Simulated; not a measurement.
# Sr_i (8-fold void) in SrO (Fm-3m), charge +2

Aim: the structure, spin and electronic states of Sr_i (8-fold void) in SrO (Fm-3m) with charge +2. The model is a cell of 54 host atoms with 1 Sr put in.

Main program and level: unnamed code; plane-wave PAW DFT, r2SCAN; relaxation and single points of a defect supercell at fixed charge in a uniform background.

## 1. Set-up

The cell holds 55 atoms: 28 Sr and 27 O. Its edges and angles: a = 10.947 Å, b = 10.947 Å, c = 10.947 Å, α = 60.0°, β = 60.0°, γ = 60.0°. It derives from SrO (space group Fm-3m). Nearest the centre at fractional (0.250, 0.250, 0.917): Sr55 at 0.00 Å, O26 at 2.23 Å, Sr1 at 2.23 Å, Sr11 at 2.23 Å, O20 at 2.23 Å, Sr23 at 2.23 Å, O8 at 2.23 Å, O30 at 2.23 Å. The cell carries charge +2.

Structure file:

```xyz
55
Lattice="0.0000 7.7404 7.7404 7.7404 0.0000 7.7404 7.7404 7.7404 0.0000" Properties=species:S:1:pos:R:3 pbc="T T T"
Sr    2.5801    2.5801    2.5801
O     0.0000    0.0000    0.0000
Sr    5.1603    5.1603    2.5801
O     2.5801    2.5801    0.0000
Sr    7.7404    7.7404    2.5801
O     5.1603    5.1603    0.0000
Sr    5.1603    2.5801    5.1603
O     2.5801    0.0000    2.5801
Sr    7.7404    5.1603    5.1603
O     5.1603    2.5801    2.5801
Sr   10.3205    7.7404    5.1603
O     7.7404    5.1603    2.5801
Sr    7.7404    2.5801    7.7404
O     5.1603    0.0000    5.1603
Sr   10.3205    5.1603    7.7404
O     7.7404    2.5801    5.1603
Sr   12.9007    7.7404    7.7404
O    10.3205    5.1603    5.1603
Sr    2.5801    5.1603    5.1603
O     0.0000    2.5801    2.5801
Sr    5.1603    7.7404    5.1603
O     2.5801    5.1603    2.5801
Sr    7.7404   10.3205    5.1603
O     5.1603    7.7404    2.5801
Sr    5.1603    5.1603    7.7404
O     2.5801    2.5801    5.1603
Sr    7.7404    7.7404    7.7404
O     5.1603    5.1603    5.1603
Sr   10.3205   10.3205    7.7404
O     7.7404    7.7404    5.1603
Sr    7.7404    5.1603   10.3205
O     5.1603    2.5801    7.7404
Sr   10.3205    7.7404   10.3205
O     7.7404    5.1603    7.7404
Sr   12.9007   10.3205   10.3205
O    10.3205    7.7404    7.7404
Sr    2.5801    7.7404    7.7404
O     0.0000    5.1603    5.1603
Sr    5.1603   10.3205    7.7404
O     2.5801    7.7404    5.1603
Sr    7.7404   12.9007    7.7404
O     5.1603   10.3205    5.1603
Sr    5.1603    7.7404   10.3205
O     2.5801    5.1603    7.7404
Sr    7.7404   10.3205   10.3205
O     5.1603    7.7404    7.7404
Sr   10.3205   12.9007   10.3205
O     7.7404   10.3205    7.7404
Sr    7.7404    7.7404   12.9007
O     5.1603    5.1603   10.3205
Sr   10.3205   10.3205   12.9007
O     7.7404    7.7404   10.3205
Sr   12.9007   12.9007   12.9007
O    10.3205   10.3205   10.3205
Sr    9.0305    9.0305    3.8702
```

Known beforehand: the electronic dielectric constant, 3.86, and the static one, 21.43, computed on the host (DFPT, PBEsol, on the r2SCAN cell), and a cell off the functional's own equilibrium shifts the ionic part.

The cell's shortest repeat is 10.9 Å.

## 2. Geometry, r2SCAN

Each atom starts 0.05 Å or so off its site in a random direction: a symmetric start keeps its symmetry, and would miss off-centre moves and Jahn–Teller distortions. Forces are taken at one point at (¼, ¼, ¼). The cell holds 2 electrons fewer than the neutral one, with a uniform background that keeps it neutral on the whole.

File qp2.relax/input.yaml:

```yaml
crystal:
  lattice:
    - [0.0, 2.58013597, 2.58013597]
    - [2.58013597, 0.0, 2.58013597]
    - [2.58013597, 2.58013597, 0.0]
  atoms:
    - { symbol: Sr, position: [0.5, 0.5, 0.5] }
    - { symbol: O, position: [0.0, 0.0, 0.0] }
  supercell: [3, 3, 3]
  defects: [{ interstitial: { symbol: Sr, position: [0.25, 0.25, 0.916667] } }]
total_charge: 2
basis:
  ecutwfc: 500
  xc_grid: 2
hamiltonian:
  xc: r2scan
  pseudopotentials: { kind: paw, paw: { folder: soft_1 } }
kpoints:
  mp_grid: { grid: [1, 1, 1], shift: [0.25, 0.25, 0.25] }
scf:
  occupations: { method: fixed }
  max_iter: 80
output:
  forces: true
  charged_corrections: { epsilon: 3.86, static_epsilon: 21.43 }
relax:
  f_tol: 0.02
  max_steps: 80
  random_displacement: { amplitude: 0.05, seed: 9653 }
checkpoint:
  write: "../qp2.relax.run"
  compress: false
  write_wavefunctions: true
  write_every: 100000
```

Command:

```bash
> dft run input.yaml --threads 8 --pin off --max-ram 15073MiB --backend cpu --events-out ev --progress --plain --runs-dir out
```

Numbers of over 12 decimals in the logs are rounded to 6 here.

Output:

```text
[... repeated set-up lines and file paths are left out, and long positions are rounded to six places ...]
Engine: dft, aarch64-unknown-linux-gnu
Pseudopotentials: kind: paw
Pseudopotential: Sr, paw, valence charge 10, recommended cutoff 500 eV (meta_gga), soft_1/Sr.paw
Pseudopotential: O, paw, valence charge 6, recommended cutoff 500 eV (meta_gga), soft_1/O.paw
Functional definition: r2SCAN
  parameter k0 = 0.174
  parameter k1 = 0.065
  parameter a1 = 4.9479
  exchange = r2scan_x(k0 = k0, k1 = k1, a1 = a1)
  correlation = r2scan_c
Crystal: 55 atoms, lattice volume = 927.516 Å³
Basis set: ecut = 500 eV, 23505 PW (Γ), exchange–correlation on 160×160×160 points (8 copies of the dense FFT grid, shifted against one another)
Bands: 275, of which v1, the nominal top of the filled ones, is band 220 counted from 1 (219 counted from 0)
Symmetry: 1 space group operations
k-points: 1
Non-local potential: Sr, projectors of the file, l = 0: 3, l = 1: 2, l = 2: 2
Non-local potential: O, projectors of the file, l = 0: 2, l = 1: 2, l = 2: 1
PAW form: soft (Blöchl's): semilocal exchange-correlation on the pseudo side does not see the compensation charge
PAW frozen core: Sr, regenerated for the run's functional (the file was generated under x = pbe(κ = 0.804, μ = 0.219515), c = pbe(β = 0.066725))
PAW frozen core: O, regenerated for the run's functional (the file was generated under x = pbe(κ = 0.804, μ = 0.219515), c = pbe(β = 0.066725))
PAW one-centre angular grid: Sr, 302 points (default); XC on 160 Gauss nodes
PAW one-centre angular grid: O, 302 points (default); XC on 160 Gauss nodes
Initial density: superposition of atomic densities (chi_scale 0.1, normalization cell, long waves kept (reshape's long-wave potential 0.26 eV rms))
Initial wavefunctions: pseudopotential atomic-orbital guess
Functional: x = r2scan, c = r2scan; τ floored in thin density (d = 2e-4 eV/Å³)
SCF iter   1: F=—  HF=-115003.581295 eV  |F-HF|=—  |Δ(HF+E_count)|=         —  Δρ=9.41e-2  dr2=1.66e2  dr2_τ=5.66e0  ethr=3.10e-3  ⟨swp⟩=6.0  Hψ=1599  notcnv=0  defer=53
preconditioner: auto → Resta (q_TF=auto, 2.409 Å⁻¹)  ε∞=3.3  [insulator: Δε(μ)=0.101 eV  Ē_g=15.703 eV  n_scr=228 (ndim 8)  ℏωp=23.7 eV  f_vac=0.000  ε∞_Penn≈3.3]
SCF iter   2: F=—  HF=-114996.563873 eV  |F-HF|=—  |Δ(HF+E_count)|=    7.02e0  Δρ=5.27e-2  dr2=3.40e1  dr2_τ=6.40e0  ethr=3.10e-3  ⟨swp⟩=8.0  Hψ=1248  notcnv=0  defer=54
SCF iter   3: F=—  HF=-114991.533159 eV  |F-HF|=—  |Δ(HF+E_count)|=    5.03e0  Δρ=2.05e-2  dr2=6.63e0  dr2_τ=2.11e-1  ethr=3.10e-3  ⟨swp⟩=6.0  Hψ=506  notcnv=0  defer=52
SCF iter   4: F=—  HF=-114991.843538 eV  |F-HF|=—  |Δ(HF+E_count)|=   3.10e-1  Δρ=8.55e-3  dr2=8.72e-1  dr2_τ=9.11e-2  ethr=1.51e-3  ⟨swp⟩=5.0  Hψ=417  notcnv=0  defer=53
SCF iter   5: F=—  HF=-114991.968197 eV  |F-HF|=—  |Δ(HF+E_count)|=   1.25e-1  Δρ=4.76e-3  dr2=3.50e-1  dr2_τ=2.17e-2  ethr=1.98e-4  ⟨swp⟩=4.0  Hψ=489  notcnv=0  defer=53
SCF iter   6: F=—  HF=-114991.924336 eV  |F-HF|=—  |Δ(HF+E_count)|=   4.39e-2  Δρ=2.91e-3  dr2=1.16e-1  dr2_τ=7.00e-3  ethr=7.96e-5  ⟨swp⟩=4.0  Hψ=424  notcnv=0  defer=53
SCF iter   7: F=—  HF=-114991.899471 eV  |F-HF|=—  |Δ(HF+E_count)|=   2.49e-2  Δρ=5.26e-4  dr2=4.88e-3  dr2_τ=1.44e-4  ethr=2.64e-5  ⟨swp⟩=5.0  Hψ=399  notcnv=0  defer=53
SCF iter   8: F=—  HF=-114991.900835 eV  |F-HF|=—  |Δ(HF+E_count)|=   1.36e-3  Δρ=2.68e-4  dr2=1.09e-3  dr2_τ=6.44e-5  ethr=1.11e-6  ⟨swp⟩=3.0  Hψ=734  notcnv=0  defer=53
SCF iter   9: F=—  HF=-114991.900628 eV  |F-HF|=—  |Δ(HF+E_count)|=   2.07e-4  Δρ=1.25e-4  dr2=1.83e-4  dr2_τ=1.56e-5  ethr=2.49e-7  ⟨swp⟩=2.0  Hψ=392  notcnv=0  defer=53
SCF iter  10: F=-114991.900590 eV  HF=-114991.900590 eV  |F-HF|=5.54e-7  |Δ(HF+E_count)|=   3.74e-5  Δρ=2.95e-5  dr2=6.88e-6  dr2_τ=7.20e-7  ethr=2.27e-9  ⟨swp⟩=4.0  Hψ=1308  notcnv=0
SCF 1 converged in 10 iterations: F = -114991.900590 eV  dr2 = 6.88e-6
  greatest PAW one-centre occupation: 0.991 electrons in one spin orbital (limit 2), on the Sr atom at site 54 (counted from 0), in its partial waves of l = 0
relax step   1: F+E_penalty+E_count = -114991.90058969 eV  Δ(F+E_penalty+E_count) = +0.000e0 eV  max|allowed force component| = 9.630e0 eV/Å  Δτ_max = 0.0000 Å  (10 SCF iters, dr2 threshold 1.00e-5 eV, accepted)
[... the SCF cycles and remarks between the steps are left out from here to the last step ...]
relax step   2: F+E_penalty+E_count = -114998.39251849 eV  Δ(F+E_penalty+E_count) = -6.492e0 eV  max|allowed force component| = 4.050e0 eV/Å  Δτ_max = 0.1973 Å  (6 SCF iters, dr2 threshold 1.00e-4 eV, accepted)
relax step   3: F+E_penalty+E_count = -115001.67466494 eV  Δ(F+E_penalty+E_count) = -3.282e0 eV  max|allowed force component| = 1.283e0 eV/Å  Δτ_max = 0.2000 Å  (6 SCF iters, dr2 threshold 1.00e-4 eV, accepted)
relax step   4: F+E_penalty+E_count = -115002.24365587 eV  Δ(F+E_penalty+E_count) = -5.690e-1 eV  max|allowed force component| = 5.492e-2 eV/Å  Δτ_max = 0.1501 Å  (6 SCF iters, dr2 threshold 1.00e-4 eV, accepted)
relax step   5: F+E_penalty+E_count = -115002.24367087 eV  Δ(F+E_penalty+E_count) = -1.500e-5 eV  max|allowed force component| = 5.544e-2 eV/Å  Δτ_max = 0.0000 Å  (4 SCF iters, accepted)
relax step   6: F+E_penalty+E_count = -115002.23542488 eV  Δ(F+E_penalty+E_count) = +8.246e-3 eV  max|allowed force component| = 1.999e-1 eV/Å  Δτ_max = 0.0623 Å  (8 SCF iters, rejected (line search))
SCF iter   1: F=—  HF=-115002.182779 eV  |F-HF|=—  |Δ(HF+E_count)|=         —  Δρ=2.08e-3  dr2=2.56e-2  dr2_τ=3.27e-1  ethr=5.64e-5  ⟨swp⟩=8.0  Hψ=756  notcnv=0  defer=53
SCF iter   2: F=—  HF=-115002.243551 eV  |F-HF|=—  |Δ(HF+E_count)|=   6.08e-2  Δρ=1.02e-3  dr2=4.66e-3  dr2_τ=6.01e-4  ethr=5.82e-6  ⟨swp⟩=3.0  Hψ=518  notcnv=0  defer=53
SCF iter   3: F=—  HF=-115002.243380 eV  |F-HF|=—  |Δ(HF+E_count)|=   1.71e-4  Δρ=4.17e-4  dr2=1.19e-3  dr2_τ=1.57e-4  ethr=1.06e-6  ⟨swp⟩=2.0  Hψ=416  notcnv=0  defer=53
SCF iter   4: F=—  HF=-115002.243334 eV  |F-HF|=—  |Δ(HF+E_count)|=   4.58e-5  Δρ=1.00e-4  dr2=6.77e-5  dr2_τ=8.34e-6  ethr=2.71e-7  ⟨swp⟩=2.0  Hψ=416  notcnv=0  defer=53
SCF iter   5: F=—  HF=-115002.245169 eV  |F-HF|=—  |Δ(HF+E_count)|=   1.84e-3  Δρ=2.83e-5  dr2=6.75e-6  dr2_τ=9.76e-7  ethr=1.54e-8  ⟨swp⟩=2.0  Hψ=447  notcnv=0  defer=53
SCF iter   6: F=—  HF=-115002.245170 eV  |F-HF|=—  |Δ(HF+E_count)|=   1.16e-6  Δρ=1.60e-5  dr2=1.91e-6  dr2_τ=2.34e-7  ethr=1.53e-9  ⟨swp⟩=2.0  Hψ=419  notcnv=0  defer=53
SCF iter   7: F=—  HF=-115002.245170 eV  |F-HF|=—  |Δ(HF+E_count)|=   1.44e-7  Δρ=4.31e-6  dr2=1.15e-7  dr2_τ=1.37e-8  ethr=4.34e-10  ⟨swp⟩=2.0  Hψ=419  notcnv=0  defer=53
SCF iter   8: F=-115002.245170 eV  HF=-115002.245170 eV  |F-HF|=1.03e-9  |Δ(HF+E_count)|=   4.33e-8  Δρ=8.51e-7  dr2=5.73e-9  dr2_τ=5.93e-10  ethr=2.27e-11  ⟨swp⟩=4.0  Hψ=938  notcnv=0
SCF 7 converged in 8 iterations: F = -115002.245170 eV  dr2 = 5.73e-9
relax step   7: F+E_penalty+E_count = -115002.24516990 eV  Δ(F+E_penalty+E_count) = -1.499e-3 eV  max|allowed force component| = 8.359e-3 eV/Å  Δτ_max = 0.0066 Å  (8 SCF iters, accepted)
NSCF: frozen V_eff on 1 k-points
the band table was solved once a step of the walk had ended and its energy, with any forces and stress, was formed, with the checks that follow a solve (1452 applications of the Hamiltonian). They found nothing against the state; [...]
iter 1 solved again at ethr=1.33e-12 eV; its pass at ethr=3.10e-3 eV (dr2=5.87e-9 eV) is discarded
SCF iter   1: F=—  HF=-115002.245170 eV  |F-HF|=—  |Δ(HF+E_count)|=         —  Δρ=8.51e-7  dr2=5.73e-9  dr2_τ=5.92e-10  ethr=1.33e-12  ⟨swp⟩=2.0  Hψ=980  notcnv=0
SCF iter   2: F=-115002.245170 eV  HF=-115002.245170 eV  |F-HF|=8.44e-10  |Δ(HF+E_count)|=   1.34e-9  Δρ=4.50e-7  dr2=1.80e-9  dr2_τ=1.52e-10  ethr=1.30e-12  ⟨swp⟩=3.0  Hψ=580  notcnv=0
SCF 8 converged in 2 iterations: F = -115002.245170 eV  dr2 = 1.80e-9
NSCF: frozen V_eff on 1 k-points
the band table was solved once a step of the walk had ended and its energy, with any forces and stress, was formed, with the checks that follow a solve (953 applications of the Hamiltonian). They found nothing against the state; [...]
SCF converged after 2 iterations
Free energy (F): -115002.245170 eV
Harris-Foulkes:  -115002.245170 eV  (|F-HF|=8.44e-10)
Internal energy: -115002.245170 eV  (E = F + TS)
E sigma→0 (E₀):  -115002.245170 eV
Fermi energy:    7.839556 eV
--- Per-component energies (eV) ---
  E_band       = -1861.268132
  E_kinetic    = 11192.335798
  E_local      = -24396.586167  (includes V_loc(G=0)·N_el)
  E_nonlocal   = 7902.648698
  E_hartree    = 6517.201556
  E_xc         = -6586.597812
  E_vxc        = -7607.503201  (∫ρ·V_xc dr)
  E_paw        = -80372.158856  (= ΣΔE_a)
  E_vpaw       = -2421.139988  (= ΣTr[D̂ρ^β])
  E_aug_tail   = 0.007503  (compensation charges beyond the density's cutoff)
  E_vtau       = 434.565495  (kinetic-family band-sum trace: ∫τ·v_τ [+ j·A + Jᵃ·Aᵃ] dr)
  E_ewald      = -29254.144466
  E_core_change = -4.951424  (= ΣΔE_core)
  E_smearing   = -0.000000  (= −TS)
  E_closure    = 0.000000  (closes the sum)
  E_deformation_potential = 38.326727  (in the stress; not in F)
  Σ components = -115002.245170   (vs F -115002.245170, Δ=0.00e0)
--- Forces (eV/Å), atoms counted from 1 ---
  atom   1  Sr     0.00363187     0.00228461     0.00025394
  atom   2  O      0.00212998     0.00124238     0.00003721
  [... 2 atoms left out ...]
  atom   5  Sr    -0.00022457    -0.00216766    -0.00000357
  [... 2 atoms left out ...]
  atom   8  O      0.00331665    -0.00415355    -0.00355969
  [... 1 atom left out ...]
  atom  10  O      0.00025471    -0.00157072     0.00111885
  atom  11  Sr     0.00216994    -0.00171968    -0.00010595
  [... 8 atoms left out ...]
  atom  20  O     -0.00481401     0.00332539    -0.00291053
  [... 2 atoms left out ...]
  atom  23  Sr    -0.00016874     0.00191715     0.00015083
  [... 2 atoms left out ...]
  atom  26  O      0.00333039     0.00412523     0.00317099
  [... 3 atoms left out ...]
  atom  30  O     -0.00483195    -0.00336678     0.00250665
  [... 24 atoms left out ...]
  atom  55  Sr    -0.00134873    -0.00261232    -0.00179828
  max |Σ_I F_I| component: 1.02e-2 eV/Å
--- Charged-cell corrections in eV (Makov–Payne, q = +2.000 e, ε = 21.430) ---
  F (periodic)     = -115002.245170  (uncorrected; the corrections below are reported, never added to it)
  E_corr1          = +0.398008  (monopole, q²α_M/2εL)
  F Makov-Payne    = -115001.847162  (F + E_corr1; no measured alignment; for a localised charge, not one spread in a band: unchecked)
  no potential alignment in this run, which stands beside a crystal: run the host's input off dft write-host-input, and read the two finished runs by dft place-levels (neither reads a slab, a wire or a sheet, whose cell leaves a vacuum)
--- Band table (eV) ---
  k-point 0: bands = ["-26.3623", "-25.9560", "-25.9423", "-25.9415", [... 267 left out ...] "15.9925", "15.9930", "16.0544", "16.0547"]
--- Relaxed structure (7 steps of the walk, 6 accepted, 0 SCFs on fresh bases) ---
  F+E_penalty+E_count = -115002.24516990 eV   max|allowed force component| = 8.359e-3 eV/Å
  atoms:
    - { symbol: Sr, position: [0.148553, 0.149479, 0.220648] }
    - { symbol: O, position: [-0.002317, -0.001337, -0.000180] }
    [... 2 atoms left out ...]
    - { symbol: Sr, position: [0.148129, 0.149087, 0.815565] }
    [... 2 atoms left out ...]
    - { symbol: O, position: [-0.004637, 0.335461, 0.001885] }
    [... 1 atom left out ...]
    - { symbol: O, position: [-0.002254, 0.333295, 0.338197] }
    - { symbol: Sr, position: [0.148506, 0.554375, 0.815886] }
    [... 8 atoms left out ...]
    - { symbol: O, position: [0.334401, -0.003516, 0.001891] }
    [... 2 atoms left out ...]
    - { symbol: Sr, position: [0.553238, 0.149513, 0.815972] }
    [... 2 atoms left out ...]
    - { symbol: O, position: [0.334131, 0.335117, 0.001527] }
    [... 3 atoms left out ...]
    - { symbol: O, position: [0.334433, 0.335492, 0.662819] }
    [... 24 atoms left out ...]
    - { symbol: Sr, position: [0.249290, 0.250450, 0.916731] }
```

The job ended after 3.5 min (8 threads of Arm Neoverse N1, shared host; peak memory 2.3 GiB).

Step by step:

```tsv
step	energy less that of the first step (eV)	largest force component (eV/Å)
1	0.0000	9.6303
2	-6.4919	4.0500
3	-9.7741	1.2833
4	-10.3431	0.0549
5	-10.3431	0.0554
6	-10.3348	0.1999
7	-10.3446	0.0084
```

Relaxation step 6 was tried and not accepted.

The atoms that moved most (Å, from the sites as typed, ahead of the random displacement, the mean shift of all atoms taken out):

```tsv
atom	dx	dy	dz	length
Sr5	-0.281	-0.281	-0.282	0.487
Sr11	0.278	-0.276	0.278	0.480
Sr23	-0.275	0.278	0.277	0.479
Sr1	0.277	0.278	-0.275	0.479
O36	0.020	-0.020	0.030	0.041
O48	-0.020	0.020	0.030	0.041
O38	-0.020	0.030	0.020	0.041
O14	0.030	-0.020	0.020	0.041
```

The largest force component ends at 0.0084 eV/Å, within the tolerance of 0.02 eV/Å. The energy fell by 10.34 eV, counted from the randomly displaced start.

Neighbours of Sr55 at the end:

```tsv
atom	distance (Å)
O30	2.269
O8	2.270
O20	2.270
O26	2.273
Sr5	2.714
Sr1	2.716
Sr11	2.716
Sr23	2.717
```

[end of part 1 of 2]

[Logs are printed without paths, hosts, clocks, repeated set-up lines and the standing remarks that a program may print on its own settings, such as how far it seeks lower states.]

[Hosts, paths, dates, database ids (printed as entryN), source tags and the programs' standing remarks are cut or masked in the printed files.]

[A defect's name tells the site on which it was built; relaxed atoms can leave that site.]

[For some hosts the program warned that the k-mesh of the response run may be too coarse for force constants and the static dielectric constant; such warnings are not shown here.]
